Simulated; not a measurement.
# Angle-resolved view of monolayer GaS, part 3 of 3

Aim: the bands that angle-resolved photoemission would see on monolayer GaS, and the vacuum level.

DFT, PBE, plane-wave PAW, default files, scalar-relativistic (the session's first sound run).

So far, gap on the k-mesh (eV): step 2 (the crystal that the slab is cut from) 1.58.

### 4. Bands by layer (continued)

Shapes are the site's partial DOS without matrix elements, which overweights lines from ligand s bands. The intensity by emission energy less the core level's binding energy, zero at the valence-band maximum; read off at these points; 7 of 10 lines; values in % of the unpolarised maximum:

```
emission energy less the core level's binding energy (eV)  S K-beta  S K-beta, E along x  S K-beta, E along y  S K-beta, E along z  S L2,3  Ga K-beta valence  Ga K-beta valence, E along x
                                                      -16     0.503                0.500                0.500                0.509    4.84               7.14                          7.63
                                                      -15     0.929                0.891                0.891                 1.00    13.6               11.8                          12.7
                                                      -14      1.57                 1.59                 1.59                 1.54    28.0               18.7                          20.0
                                                      -13      1.38                 1.44                 1.44                 1.24    47.1               28.2                          30.6
                                                      -12      1.43                 1.55                 1.55                 1.18    92.9               35.8                          41.2
                                                      -11      1.20                 1.31                 1.31                0.980    48.1               28.2                          33.1
                                                      -10      1.29                 1.45                 1.45                0.983    11.4               17.4                          19.2
                                                       -9      1.84                 2.13                 2.13                 1.25    5.02               13.7                          13.3
                                                       -8      3.36                 4.10                 4.10                 1.87    3.18               15.2                          12.7
                                                       -7      9.87                 12.9                 12.9                 3.72    3.95               23.5                          16.8
                                                       -6      22.0                 27.8                 27.8                 10.4    16.0               37.9                          23.8
                                                       -5      19.3                 24.2                 24.2                 9.48    6.57               43.7                          33.2
                                                       -4      28.2                 30.7                 30.7                 23.2    6.10               63.4                          59.4
                                                       -3      60.2                 58.0                 58.0                 64.5    7.52               94.1                          92.1
                                                       -2      99.5                 85.3                 85.3                  128    6.87               98.9                          96.3
                                                       -1      59.8                 57.8                 57.8                 63.7    2.88               82.8                          60.4
                                                        0      31.0                 13.8                 13.8                 65.5   0.983               49.6                          27.6
                                                        1      6.09                 4.25                 4.25                 9.76   0.378               22.6                          13.8
```

Recipe: projected DOS times atomic cross section and asymmetry factor (linear light, 54.7° from the polarisation), occupied states only, Fermi edge at 300 K, a Lorentzian width of 0.1 eV growing by 0.08 eV per eV of binding energy, and a resolution of 0.6 eV. Each atom is damped by exp[−depth/(λ cos θ)], θ = 75° from the normal, λ from the universal curve. Curves are cut 10 eV under the photon energy, above any shell that the free atom's threshold puts out of reach, or at the lower edge of the window: 16.3 eV at 100 eV, 16.3 eV at 1486.7 eV, 16.3 eV at 8047.8 eV and 16.3 eV at 9251.7 eV. Matrix elements of the solid and inelastic losses aren't modelled, nor non-dipole terms, which matter above 3 keV.

How the area divides among the shells (%):

```
shell  100 eV  1486.7 eV  8047.8 eV  9251.7 eV
 S 3s     3.9        9.2       34.5       36.3
 S 3p    11.7        6.5        5.3        4.9
Ga 4s     0.4        3.5       25.6       28.5
Ga 4p     0.2        2.0        4.7        4.7
Ga 3d    83.8       78.7       29.9       25.6
```

Regions along c: top from 11.0 to 16.2 Å, middle from 8.7 to 11.0 Å. The top region's edge passes close to a layer, so the weights are only a guide.

States with weight above 0.08 nearest the zero at K of the zone, within the window kept, -6.7 to 5.7 eV (levels that the program groups as degenerate share a row):

```
E (eV)  weight, total  weight, top  weight, middle
 -6.55           1.00         0.34            0.31
 -5.67           1.00         0.45            0.09
 -4.12           1.00         0.42            0.16
 -3.73           1.00         0.46            0.08
 -2.18           1.00         0.38            0.23
 -1.55           1.00         0.44            0.12
 -1.35           1.00         0.22            0.56
  2.75           1.00         0.21            0.57
  3.89           1.00         0.34            0.31
  5.00           1.00         0.20            0.60
```

States with weight above 0.08 nearest the zero at Γ of the zone, within the window kept, -6.7 to 5.7 eV (levels that the program groups as degenerate share a row):

```
E (eV)  weight, total  weight, top  weight, middle
 -6.01           1.00         0.20            0.60
 -3.29           1.00         0.40            0.19
 -0.82           2.00         0.94            0.11
 -0.72           2.00         0.96            0.08
 -0.11           1.00         0.36            0.27
  2.60           1.00         0.43            0.14
  3.67           1.00         0.44            0.12
  5.39           2.00         0.62            0.74
```

States with weight above 0.08 nearest the zero at M of the zone, within the window kept, -6.7 to 5.7 eV (levels that the program groups as degenerate share a row):

```
E (eV)  weight, total  weight, top  weight, middle
 -5.93           1.00         0.45            0.10
 -3.04           1.00         0.31            0.38
 -2.11           1.00         0.45            0.10
 -1.89           1.00         0.47            0.06
 -1.82           1.00         0.43            0.13
 -1.20           1.00         0.27            0.45
  2.54           1.00         0.30            0.40
  2.79           1.00         0.40            0.19
  4.64           1.00         0.37            0.26
  4.86           1.00         0.36            0.28
```

The largest force component on a free atom is 0.081 eV/Å. The relaxation held a dispersion term that this run leaves out, so the two needn't agree; the term doesn't enter the levels.

### 5. With spin–orbit coupling

This step: DFT, PBE, plane-wave PAW, default files, with spin-orbit coupling.

Spin–orbit coupling splits and shifts levels of heavy atoms, so the bands are solved again with spinors.

input.yaml

```yaml
crystal:
  lattice:
    - [3.5920749661, 0.0, 0.0]
    - [-1.7960374831, 3.110828173, 0.0]
    - [0.0, 0.0, 19.65]
  atoms:
    - { symbol: S, position: [0.6666666667, 0.3333333333, 0.6179130351] }
    - { symbol: Ga, position: [0.3333333333, 0.6666666667, 0.5623405004] }
    - { symbol: Ga, position: [0.3333333333, 0.6666666667, 0.4376594996] }
    - { symbol: S, position: [0.6666666667, 0.3333333333, 0.3820869649] }
kpoints:
  mp_grid: { grid: [12, 12, 1] }
  band_path:
    path:
      - [0.3333333333333, 0.3333333333333, 0.0]
      - [0.0, 0.0, 0.0]
      - [0.5, 0.0, 0.0]
      - [0.3333333333333, 0.3333333333333, 0.0]
    npoints: 20
scf:
  occupations: { method: fermi_dirac, width: 0.02 }
  n_extra_bands: 16
hamiltonian:
  xc: pbe
  pseudopotentials: { kind: paw_fr }
output:
  forces: true
  write_potential: true
  volumetric_format: []
  fatbands: true
magnetization:
  noncollinear: true
  spin_orbit: true
```

Command:

```console
$ dft run input.yaml --threads 2 --pin off --max-ram 4096MiB --backend cpu --events-out ev --progress --plain --runs-dir out
```

Numbers of over 12 decimals in the logs are rounded to 6 here.

Output:

```text
[...]
non-collinear run that drives no moment, with spin-orbit: no starting moment large enough to seed its density (crystal.atoms[].spin), no starting occupations that ask for one, no magnetisation constraint and no magnetic field, so the semilocal B_xc is pinned to zero
Crystal: 4 atoms, lattice volume = 219.576 Å³
Basis set: ecut = 420 eV, 4193 PW (Γ), exchange–correlation on 50×50×270 points (8 copies of the dense FFT grid, shifted against one another)
Bands: 54, of which v1, the nominal top of the filled ones, is band 38 counted from 1 (37 counted from 0)
Symmetry: 12 space group operations + 12 with time reversal
[...]
k-points: 19 of 144 (time reversal used)
Projection manifold: j_resolved (fully-relativistic pseudo-atomic orbitals)
[...]
SCF iter   1: F=—  HF=-9373.445483 eV  |F-HF|=—  |Δ(HF+E_count)|=         —  Δρ=2.64e-2  dr2=1.90e0  dr2_m=0.00e0 (ungated)  ethr=3.10e-3  |M|=0.00e0 ∫|m|=0.00e0 μB  |m|>n=0.0e0 m-floor=0.0e0 τ_xc=0.0e0  β_m=0.30  ⟨swp⟩=8.3  Hψ=5697  notcnv=0  defer=45
[...]
spin=Noncollinear: Resta preconditioning applied to the charge; magnetization (m_x, m_y, m_z) channels mix plain (no charge-response kernel on spin).
SCF iter   2: F=—  HF=-9373.058757 eV  |F-HF|=—  |Δ(HF+E_count)|=   3.87e-1  Δρ=1.69e-2  dr2=5.53e-1  dr2_m=0.00e0 (ungated)  ethr=3.10e-3  |M|=0.00e0 ∫|m|=0.00e0 μB  |m|>n=0.0e0 m-floor=0.0e0 τ_xc=0.0e0  β_m=0.45  ⟨swp⟩=2.6  Hψ=1527  notcnv=0  defer=220
[...]
SCF iter   9: F=-9372.957223 eV  HF=-9372.957223 eV  |F-HF|=2.36e-9  |Δ(HF+E_count)|=   2.72e-7  Δρ=7.98e-7  dr2=1.90e-9  dr2_m=0.00e0 (ungated)  ethr=2.63e-10  |M|=0.00e0 ∫|m|=0.00e0 μB  |m|>n=0.0e0 m-floor=0.0e0 τ_xc=0.0e0  ⟨swp⟩=21.3  Hψ=9779  notcnv=0
SCF 1 converged in 9 iterations: F = -9372.957223 eV  dr2 = 1.90e-9
[...]
SCF converged after 9 iterations
Magnetization: |M| = 0.0000 μB,  M = (+0.0000, +0.0000, +0.0000) μB
Absolute magnetization: 0.0000 μB (∫|m|)
  site 0: m = (+0.0000, +0.0000, +0.0000) μB, |m| = 0.0000 μB  (R = 0.97 Å)
  site 1: m = (+0.0000, +0.0000, +0.0000) μB, |m| = 0.0000 μB  (R = 0.97 Å)
  site 2: m = (+0.0000, +0.0000, +0.0000) μB, |m| = 0.0000 μB  (R = 0.97 Å)
  site 3: m = (+0.0000, +0.0000, +0.0000) μB, |m| = 0.0000 μB  (R = 0.97 Å)
Free energy (F): -9372.957223 eV
[...]
Internal energy: -9372.957223 eV  (E = F + TS)
E sigma→0 (E₀):  -9372.957223 eV
Fermi energy:    -0.314584 eV
[...]
--- Forces (eV/Å), atoms counted from 1 ---
  atom   1  S      0.00000000     0.00000000     0.07989161
  atom   2  Ga    -0.00000000    -0.00000000     0.05388233
  atom   3  Ga    -0.00000000    -0.00000000    -0.05388233
  atom   4  S      0.00000000     0.00000000    -0.07989161
  max |Σ_I F_I| component: 1.39e-17 eV/Å
--- Band table (eV; the first three rows and the last of 19) ---
  k-point 0: bands = [... 34 lower, -2.2831, -2.2831, -1.7024, -1.7024, 1.0038, 1.0038, 2.0721, 2.0721, ... 12 higher]
  k-point 1: bands = [... 34 lower, -2.4164, -2.4164, -1.6353, -1.6353, 1.4021, 1.4021, 2.4520, 2.4520, ... 12 higher]
  k-point 2: bands = [... 34 lower, -2.6693, -2.6693, -1.6004, -1.6004, 1.9497, 1.9497, 2.3105, 2.3105, ... 12 higher]
  k-point 18: bands = [... 34 lower, -3.1564, -3.1420, -2.9612, -2.9413, 1.1403, 1.1605, 2.2818, 2.3087, ... 12 higher]
```

It took 3.1 min on 2 threads of Arm Neoverse V1, shared host; peak memory 1.1 GiB; 6.3 min of CPU time.

Numbers from this step:

```yaml
free_energy: -9372.9572 eV
fermi_energy: -0.3146 eV
gap_on_the_k_mesh: 2.537 eV
gap_on_the_path: 2.534 eV
least_direct_gap_on_the_path: 2.706 eV
valence_top_on_path: 0.0026 eV
ionisation_potential_upper_face: 6.264 eV
ionisation_potential_lower_face: 6.264 eV
```

The electronic bands at the labelled points (eV, zero at the valence-band maximum; v1 is the highest filled band, c1 the lowest empty one):

```
  point     v4     v3     v2     v1    c1    c2    c3    c4
      K  -1.56  -1.55  -1.36  -1.34  2.74  2.76  3.88  3.90
halfway  -1.97  -1.96  -0.16  -0.16  3.74  3.75  3.99  4.02
      Γ  -0.69  -0.69  -0.11  -0.11  2.60  2.60  3.67  3.67
halfway  -1.38  -1.38  -0.10  -0.10  3.22  3.22  3.56  3.56
      M  -1.82  -1.82  -1.20  -1.20  2.54  2.54  2.79  2.79
halfway  -1.67  -1.65  -1.20  -1.19  2.99  3.00  3.50  3.52
      K  -1.56  -1.55  -1.36  -1.34  2.74  2.76  3.88  3.90
```

Side by side:

```
                                                                quantity  this run  base run  difference
                                   ionisation potential, upper face (eV)    6.2638    6.2664    -0.00260
upper vacuum level less the lowest empty level (Kohn–Sham affinity) (eV)    3.7269    3.7271     -2.0e-4
                                                  gap on the k-mesh (eV)    2.5370    2.5393    -0.00232
```

On this path the gap is indirect, 2.53 eV, with the valence top between K and Γ and the conduction bottom at M. The least direct gap is 2.71 eV.

### 6. Outcome

```json
{"ionisation potential": "6.27 eV", "electron affinity (Kohn–Sham)": "3.73 eV"}
```

What this shows: The valence top of monolayer GaS lies 6.27 eV below the vacuum and the lowest empty level 3.73 eV without spin–orbit coupling (6.26 and 3.73 eV with it). The gap on the path is indirect, from a point between K and Γ to M; with spin–orbit coupling it is indirect, from a point between K and Γ to M, 2.53 eV. The scalar-relativistic gap is 0.96 eV wider than in the crystal as given, the usual direction, since the bands that disperse along the stacking narrow in few sheets; relaxation of the sheet may add to it. In the main run, from 1486.7 eV towards hard X-rays the S 3s share grows by 27 points, as its cross section falls more slowly with photon energy than those of the shells it gains on. With spin-orbit coupling on, the ionisation potential stays within 0.02 eV. Semilocal functionals put filled localised shells such as Ga 3d too near the top of the filled states. The affinity uses the Kohn–Sham gap, which is too small, so the true affinity is lower and the true ionisation potential usually higher.

[Logs are printed without paths, hosts, clocks, repeated set-up lines and the standing remarks that a program may print on its own settings, such as how far it seeks lower states.]

[Hosts, paths, dates, database ids (printed as entryN), source tags and the programs' standing remarks are cut or masked in the printed files.]

[Maps of the electrostatic potential energy from the program leave out the sawtooth potential of an applied field or a dipole correction, so their vacuum need not be flat; work functions include it.]
